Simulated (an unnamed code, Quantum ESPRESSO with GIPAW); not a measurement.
# SeOF2: working out the 17O quadrupolar coupling

A plane-wave PAW calculation (PBEsol, the unnamed code) gives this electric field gradient, in 10²¹ V/m² and Cartesian axes, at one O site of SeOF2 (atom 13; bound to Se; site symmetry 1):

```
      4.1910        6.7160       -6.6544
      6.7160       -3.3785       -3.7812
     -6.6544       -3.7812       -0.8125
```

17O has spin 5/2, Q = -0.02558 barn and |γ|/2π = 5.7742 MHz/T. The cell is the Pca2_1 form of a database entry, atoms relaxed, static and at 0 K. The PAW files were made for PBE.

**Task.** Find C_Q, η_Q and ν_Q, and the shift and width of the central transition under fast MAS at 11.7 T and 18.8 T.

1. The tensor is symmetric and traceless. Its eigenvalues, ordered by size, are V_xx = -5.2054, V_yy = -7.3059 and V_zz = 12.5113.

2. η_Q = (V_xx − V_yy)/V_zz = 0.168.

3. C_Q = eQV_zz/h. One unit of 10²¹ V/m² with one barn gives 24.18 MHz, so C_Q = 24.18 × −0.02558 × 12.5113 = -7.739 MHz. A spectrum shows its size, not its sign.

4. ν_Q = 3C_Q/[2I(2I−1)] = 1.161 MHz in size, and P_Q = |C_Q|√(1 + η²/3) = 7.775 MHz.

5. The resonances lie at ν0 = 67.56 and 108.56 MHz, so ν_Q/ν0 is 0.017 at most and second order holds. The centre of gravity moves by δ_Q = −(3/40)(P_Q/ν0)² F × 10⁶ ppm, with F = [I(I+1) − 3/4]/[I²(2I−1)²] = 0.08: -79.5 ppm at 11.7 T and -30.8 ppm at 18.8 T.

6. Summing the second-order term over orientations gives a full width of 178 ppm (12 kHz) and 69.0 ppm (7.5 kHz). In ppm both fall as 1/B²: (11.7/18.8)² = 0.387. The spinning rate must pass the static width for this shape to show cleanly.

Cost of the run (unnamed code, SCF and fields at the nuclei, PBEsol, SeOF2, 16 atoms, k-mesh 3×3×3, cutoff 420 eV): 4.5 s of wall time on 4 threads of Arm Neoverse V1, shared host.

[Banner, clock, file and message-heading lines were taken out of the pw.x and gipaw.x logs.]

[Logs are printed without paths, hosts, clocks, repeated set-up lines and the standing remarks that a program may print on its own settings, such as how far it seeks lower states.]

[Hosts, paths, dates, database ids (printed as entryN), source tags and the programs' standing remarks are cut or masked in the printed files.]

[This study's Quantum ESPRESSO runs used a patched development version (8.0dev).]
